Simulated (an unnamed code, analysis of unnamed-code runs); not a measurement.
# A defect in a sheet: Cl_F-Lu_Pb in monolayer PbF4, part 2 of 3

Question: what does Cl_F-Lu_Pb cost in monolayer PbF4, which spin state does it take, and where do its states lie against the vacuum level? Model: a cell of 45 host atoms with 1 F and 1 Pb taken out and 1 Cl and 1 Lu put in, with vacuum above and below.

unnamed code; plane-wave PAW DFT, PBEsol; supercells relaxed in a periodic cell with vacuum, the primitive cell and the final single points with the Coulomb interaction cut along the normal.

So far. Step 4 (Band edges against the vacuum level): The band edges were searched for over the zone, on the density of this mesh. The valence top lies 10.51 eV and the conduction bottom 7.74 eV below the vacuum level: a gap of 2.78 eV.

## (5) Relaxing the neutral defect

Level of this step: plane-wave PAW DFT, PBEsol, fully periodic cell with vacuum; relaxation of a defect in a monolayer at fixed charge, a uniform background where charged (unnamed code).

Atoms start from random displacements, so no symmetry is imposed. The relaxation runs in a plain periodic cell, 18 Å high against 35 Å with the cut-off, with 14 Å between the perfect sheet and its image; that is cheaper, but a defect with a dipole feels the field of its images there. The electron count is odd, and the moment is held at 1 μB.

q0_M1.relax/input.yaml reads:

```yaml
crystal:
  lattice:
    - [12.99922525, 0.0, 0.0]
    - [0.0, 12.99922525, 0.0]
    - [0.0, 0.0, 18.0]
  atoms:
    - { symbol: Pb, position: [0.0, 0.0, 0.5] }
    - { symbol: F, position: [0.0, 0.0, 0.3910857] }
    - { symbol: F, position: [0.0, 0.0, 0.6089143] }
    - { symbol: F, position: [0.16666667, 0.0, 0.5] }
    - { symbol: F, position: [0.0, 0.16666667, 0.5] }
    - { symbol: Pb, position: [0.0, 0.33333333, 0.5] }
    - { symbol: F, position: [0.0, 0.33333333, 0.3910857] }
    - { symbol: F, position: [0.0, 0.33333333, 0.6089143] }
    - { symbol: F, position: [0.16666667, 0.33333333, 0.5] }
    - { symbol: F, position: [0.0, 0.5, 0.5] }
    - { symbol: Pb, position: [0.0, 0.66666667, 0.5] }
    - { symbol: F, position: [0.0, 0.66666667, 0.3910857] }
    - { symbol: F, position: [0.0, 0.66666667, 0.6089143] }
    - { symbol: F, position: [0.16666667, 0.66666667, 0.5] }
    - { symbol: F, position: [0.0, 0.83333333, 0.5] }
    - { symbol: Pb, position: [0.33333333, 0.0, 0.5] }
    - { symbol: F, position: [0.33333333, 0.0, 0.3910857] }
    - { symbol: F, position: [0.33333333, 0.0, 0.6089143] }
    - { symbol: F, position: [0.5, 0.0, 0.5] }
    - { symbol: F, position: [0.33333333, 0.16666667, 0.5] }
    - { symbol: Pb, position: [0.33333333, 0.33333333, 0.5] }
    - { symbol: F, position: [0.33333333, 0.33333333, 0.3910857] }
    - { symbol: F, position: [0.33333333, 0.33333333, 0.6089143] }
    - { symbol: F, position: [0.5, 0.33333333, 0.5] }
    - { symbol: F, position: [0.33333333, 0.5, 0.5] }
    - { symbol: Pb, position: [0.33333333, 0.66666667, 0.5] }
    - { symbol: F, position: [0.33333333, 0.66666667, 0.3910857] }
    - { symbol: F, position: [0.33333333, 0.66666667, 0.6089143] }
    - { symbol: F, position: [0.5, 0.66666667, 0.5] }
    - { symbol: F, position: [0.33333333, 0.83333333, 0.5] }
    - { symbol: Pb, position: [0.66666667, 0.0, 0.5] }
    - { symbol: F, position: [0.66666667, 0.0, 0.3910857] }
    - { symbol: F, position: [0.66666667, 0.0, 0.6089143] }
    - { symbol: F, position: [0.83333333, 0.0, 0.5] }
    - { symbol: F, position: [0.66666667, 0.16666667, 0.5] }
    - { symbol: Pb, position: [0.66666667, 0.33333333, 0.5] }
    - { symbol: F, position: [0.66666667, 0.33333333, 0.3910857] }
    - { symbol: F, position: [0.66666667, 0.33333333, 0.6089143] }
    - { symbol: F, position: [0.83333333, 0.33333333, 0.5] }
    - { symbol: F, position: [0.66666667, 0.5, 0.5] }
    - { symbol: Lu, position: [0.66666667, 0.66666667, 0.5] }
    - { symbol: F, position: [0.66666667, 0.66666667, 0.3910857] }
    - { symbol: Cl, position: [0.66666667, 0.66666667, 0.6089143] }
    - { symbol: F, position: [0.83333333, 0.66666667, 0.5] }
    - { symbol: F, position: [0.66666667, 0.83333333, 0.5] }
basis:
  ecutwfc: 420
  xc_grid: 2
hamiltonian:
  xc: pbesol
kpoints:
  mp_grid: { grid: [1, 1, 1] }
magnetization:
  spin_polarized: true
  initial_magnetization: 1
  spin_locking: { lock_magnetization: hard }
scf:
  occupations: { method: fixed }
  max_iter: 60
output:
  forces: true
relax:
  f_tol: 0.03
  max_steps: 80
  random_displacement: { amplitude: 0.05, seed: 7814 }
```

Launch:

```
$ dft run input.yaml --threads 4 --pin off --max-ram 15073MiB --backend cpu --events-out ev --progress --plain --runs-dir out
```

Numbers of over 12 decimals in the logs are rounded to 6 here.

Log:

```text
[...]
Crystal: 45 atoms, lattice volume = 3041.637 Å³
Basis set: ecut = 420 eV, 59397 PW (Γ), exchange–correlation on 180×180×250 points (8 copies of the dense FFT grid, shifted against one another)
Bands: 240, of which v1, the nominal top of the filled ones, is band 195 counted from 1 (194 counted from 0)
Symmetry: 1 space group operations
k-points: 1
[...]
Starting moments: Σ|m| = 1 μB on 45 of 45 sites
[...]
SCF iter   1: F=—  HF=-137735.915194 eV  |F-HF|=—  |Δ(HF+E_count)|=         —  Δρ=2.80e-2 (↑2.52e-2 ↓2.80e-2)  dr2=7.95e1  dr2_m=7.78e-1  M=1.000 μB ∫|m|=1.106 μB  β_m=0.30  ethr=3.10e-3  ⟨swp⟩=4.0  Hψ=1858  notcnv=0  defer=82
[...]
spin=Collinear: Resta preconditioning applied to the charge; magnetization (m = ρ↑ − ρ↓) channel mixes plain (no charge-response kernel on spin).
SCF iter   2: F=—  HF=-137715.015969 eV  |F-HF|=—  |Δ(HF+E_count)|=    2.09e1  Δρ=1.35e-2 (↑1.15e-2 ↓1.35e-2)  dr2=1.04e1  dr2_m=4.44e-1  M=1.000 μB ∫|m|=1.103 μB  β_m=0.34  ethr=3.10e-3  ⟨swp⟩=3.5  Hψ=1144  notcnv=0  defer=85
[...]
SCF iter  13: F=-137712.102777 eV  HF=-137712.102778 eV  |F-HF|=6.74e-7  |Δ(HF+E_count)|=   2.81e-7  Δρ=3.67e-6 (↑2.44e-6 ↓3.67e-6)  dr2=5.87e-7  dr2_m=7.55e-8  M=1.000 μB ∫|m|=1.072 μB  ethr=1.39e-10  ⟨swp⟩=4.0  Hψ=1368  notcnv=0
SCF 1 converged in 13 iterations: F = -137712.102777 eV  dr2 = 5.87e-7
[...]
relax step   1: F+E_penalty+E_count = -137712.10277723 eV  Δ(F+E_penalty+E_count) = +0.000e0 eV  max|allowed force component| = 1.309e1 eV/Å  Δτ_max = 0.0000 Å  (13 SCF iters, dr2 threshold 2.25e-5 eV, accepted)
[...]
relax step   2: F+E_penalty+E_count = -137714.72385555 eV  Δ(F+E_penalty+E_count) = -2.621e0 eV  max|allowed force component| = 2.922e0 eV/Å  Δτ_max = 0.1999 Å  (10 SCF iters, dr2 threshold 1.00e-4 eV, accepted)
relax step   3: F+E_penalty+E_count = -137715.08043948 eV  Δ(F+E_penalty+E_count) = -3.566e-1 eV  max|allowed force component| = 2.030e0 eV/Å  Δτ_max = 0.1663 Å  (16 SCF iters, dr2 threshold 1.00e-4 eV, accepted)
relax step   4: F+E_penalty+E_count = -137715.34754662 eV  Δ(F+E_penalty+E_count) = -2.671e-1 eV  max|allowed force component| = 1.103e0 eV/Å  Δτ_max = 0.1942 Å  (16 SCF iters, dr2 threshold 1.00e-4 eV, accepted)
relax step   5: F+E_penalty+E_count = -137715.44636412 eV  Δ(F+E_penalty+E_count) = -9.882e-2 eV  max|allowed force component| = 6.797e-1 eV/Å  Δτ_max = 0.1947 Å  (17 SCF iters, dr2 threshold 1.00e-4 eV, accepted)
relax step   6: F+E_penalty+E_count = -137715.49262986 eV  Δ(F+E_penalty+E_count) = -4.627e-2 eV  max|allowed force component| = 3.128e-1 eV/Å  Δτ_max = 0.1936 Å  (15 SCF iters, dr2 threshold 1.00e-4 eV, accepted)
relax step   7: F+E_penalty+E_count = -137715.52579042 eV  Δ(F+E_penalty+E_count) = -3.316e-2 eV  max|allowed force component| = 1.818e-1 eV/Å  Δτ_max = 0.1959 Å  (11 SCF iters, dr2 threshold 2.07e-5 eV, accepted)
relax step   8: F+E_penalty+E_count = -137715.54343513 eV  Δ(F+E_penalty+E_count) = -1.764e-2 eV  max|allowed force component| = 1.325e-1 eV/Å  Δτ_max = 0.1958 Å  (10 SCF iters, dr2 threshold 7.00e-6 eV, accepted)
relax step   9: F+E_penalty+E_count = -137715.54460988 eV  Δ(F+E_penalty+E_count) = -1.175e-3 eV  max|allowed force component| = 1.456e-1 eV/Å  Δτ_max = 0.0813 Å  (10 SCF iters, dr2 threshold 5.93e-6 eV, accepted)
relax step  10: F+E_penalty+E_count = -137715.55150262 eV  Δ(F+E_penalty+E_count) = -6.893e-3 eV  max|allowed force component| = 9.145e-2 eV/Å  Δτ_max = 0.0674 Å  (8 SCF iters, dr2 threshold 1.12e-5 eV, accepted)
relax step  11: F+E_penalty+E_count = -137715.55346377 eV  Δ(F+E_penalty+E_count) = -1.961e-3 eV  max|allowed force component| = 3.446e-2 eV/Å  Δτ_max = 0.0226 Å  (9 SCF iters, dr2 threshold 3.30e-6 eV, accepted)
relax step  12: F+E_penalty+E_count = -137715.55509053 eV  Δ(F+E_penalty+E_count) = -1.627e-3 eV  max|allowed force component| = 1.440e-2 eV/Å  Δτ_max = 0.0309 Å  (11 SCF iters, accepted)
relax step  13: F+E_penalty+E_count = -137715.55778879 eV  Δ(F+E_penalty+E_count) = -2.698e-3 eV  max|allowed force component| = 9.049e-2 eV/Å  Δτ_max = 0.1341 Å  (12 SCF iters, accepted)
relax step  14: F+E_penalty+E_count = -137715.56064348 eV  Δ(F+E_penalty+E_count) = -2.855e-3 eV  max|allowed force component| = 4.679e-2 eV/Å  Δτ_max = 0.0191 Å  (7 SCF iters, dr2 threshold 1.43e-6 eV, accepted)
relax step  15: F+E_penalty+E_count = -137715.56076273 eV  Δ(F+E_penalty+E_count) = -1.192e-4 eV  max|allowed force component| = 4.432e-2 eV/Å  Δτ_max = 0.0051 Å  (8 SCF iters, accepted)
relax step  16: F+E_penalty+E_count = -137715.56655911 eV  Δ(F+E_penalty+E_count) = -5.796e-3 eV  max|allowed force component| = 6.582e-2 eV/Å  Δτ_max = 0.1419 Å  (13 SCF iters, accepted)
relax step  17: F+E_penalty+E_count = -137715.56813347 eV  Δ(F+E_penalty+E_count) = -1.574e-3 eV  max|allowed force component| = 4.127e-2 eV/Å  Δτ_max = 0.0682 Å  (9 SCF iters, dr2 threshold 3.89e-6 eV, accepted)
[...]
relax step  18: F+E_penalty+E_count = -137715.56856873 eV  Δ(F+E_penalty+E_count) = -4.353e-4 eV  max|allowed force component| = 1.559e-2 eV/Å  Δτ_max = 0.0234 Å  (10 SCF iters, accepted)
SCF converged after 10 iterations
Stability checked in part: among states of this total moment the steps that led to this state did not find it unstable. No probe was made; neither looks for a lower state of another moment (fixed_total_moment; see scf.lower_state_search)
Magnetization: 1.0000 μB (195.0000 up, 194.0000 down)
Absolute magnetization: 1.0753 μB (∫|ρ↑−ρ↓|, with the PAW one-centre terms)
[...]
Per-site moments (μB) at R_I (Å): [(-2.620051128043853e-7, 0.808136), (-9.663188388854701e-7, 0.808136), (-5.379467574838616e-7, 0.808474), [... 42 left out ...]
Free energy (F): -137715.568569 eV
[...]
Internal energy: -137715.568569 eV  (E = F + TS)
E sigma→0 (E₀):  -137715.568569 eV
Fermi energy:    -6.468589 (↑ -6.602448, ↓ -6.468589) eV
[...]
--- Forces (eV/Å), atoms counted from 1 ---
  atom   1  Pb    -0.01257428    -0.00301536    -0.00265894
  atom   2  F      0.00491072    -0.00133364    -0.00965314
  [... 10 atoms left out ...]
  atom  13  F     -0.00290920    -0.00043565    -0.00115749
  [... 15 atoms left out ...]
  atom  29  F     -0.01397758     0.00245775     0.00109181
  [... 3 atoms left out ...]
  atom  33  F     -0.00121787    -0.00401498     0.00143616
  [... 4 atoms left out ...]
  atom  38  F      0.00029410     0.00495493     0.00090432
  [... 1 atom left out ...]
  atom  40  F      0.00271526     0.00196205     0.00519369
  atom  41  Lu     0.01144138     0.00377672    -0.00559695
  atom  42  F     -0.00268166    -0.00004492     0.00545603
  atom  43  Cl     0.00121236    -0.00013809     0.00147204
  atom  44  F     -0.00805644    -0.00209658    -0.00308464
  atom  45  F     -0.00169846    -0.00753147     0.00557631
  max |Σ_I F_I| component: 2.77e-5 eV/Å
--- Relaxed structure (18 steps of the walk, 18 accepted, 0 SCFs on fresh bases) ---
  F+E_penalty+E_count = -137715.56856873 eV   max|allowed force component| = 1.559e-2 eV/Å
  atoms:
    - { symbol: Pb, position: [0.001556, 0.000566, 0.496040] }
    - { symbol: F, position: [0.023428, -0.017632, 0.389157] }
    [... 10 atoms left out ...]
    - { symbol: F, position: [-0.011516, 0.666392, 0.617471] }
    [... 15 atoms left out ...]
    - { symbol: F, position: [0.504059, 0.666717, 0.510704] }
    [... 3 atoms left out ...]
    - { symbol: F, position: [0.683174, -0.000509, 0.599537] }
    [... 4 atoms left out ...]
    - { symbol: F, position: [0.680302, 0.334505, 0.599066] }
    [... 1 atom left out ...]
    - { symbol: F, position: [0.670332, 0.501669, 0.491563] }
    - { symbol: Lu, position: [0.669243, 0.666820, 0.479362] }
    - { symbol: F, position: [0.655116, 0.667246, 0.372723] }
    - { symbol: Cl, position: [0.601063, 0.666259, 0.626458] }
    - { symbol: F, position: [0.830979, 0.666772, 0.501068] }
    - { symbol: F, position: [0.670527, 0.831924, 0.492287] }
```

It took 12 min on 4 threads of Arm Neoverse V2, shared host; peak memory 4.1 GiB.

In the next tables energies count from the displaced start, and moves from the positions in the input.

Step by step:

```tsv
step	energy less that of the first step (eV)	largest force component (eV/Å)
1	0.0000	13.0909
2	-2.6211	2.9221
3	-2.9777	2.0297
4	-3.2448	1.1027
5	-3.3436	0.6797
6	-3.3899	0.3128
7	-3.4230	0.1818
8	-3.4407	0.1325
9	-3.4418	0.1456
10	-3.4487	0.0915
11	-3.4507	0.0345
12	-3.4523	0.0144
13	-3.4550	0.0905
14	-3.4579	0.0468
15	-3.4580	0.0443
16	-3.4638	0.0658
17	-3.4654	0.0413
18	-3.4658	0.0156
```

The atoms that moved most (Å, from the sites as typed, ahead of the random displacement, the mean shift of all atoms taken out):

```tsv
atom	dx	dy	dz	length
Cl43	-0.848	-0.007	0.311	0.904
F34	0.042	0.005	-0.394	0.396
F2	0.309	-0.231	-0.040	0.388
Lu41	0.038	0.000	-0.377	0.379
F39	0.042	-0.008	-0.371	0.374
F7	0.286	0.225	-0.051	0.367
F42	-0.146	0.006	-0.336	0.366
F3	-0.247	0.235	-0.110	0.359
```

Neighbours of the ideal centre at the end:

```tsv
atom	distance (Å)
Lu41	1.356
Cl43	1.549
F29	2.257
F44	2.344
F45	2.424
F40	2.427
F42	3.278
F13	4.334
Pb11	4.379
```

With the common shift of the atoms taken out, the largest displacement is 0.90 Å, and the sheet with its defect is 0.65 Å thicker than the perfect one.

[end of part 2 of 3]

[Logs are printed without paths, hosts, clocks, repeated set-up lines and the standing remarks that a program may print on its own settings, such as how far it seeks lower states.]

[Hosts, paths, dates, database ids (printed as entryN), source tags and the programs' standing remarks are cut or masked in the printed files.]

[Maps of the electrostatic potential energy from the unnamed code leave out the sawtooth potential of an applied field or a dipole correction, so their vacuum need not be flat.]
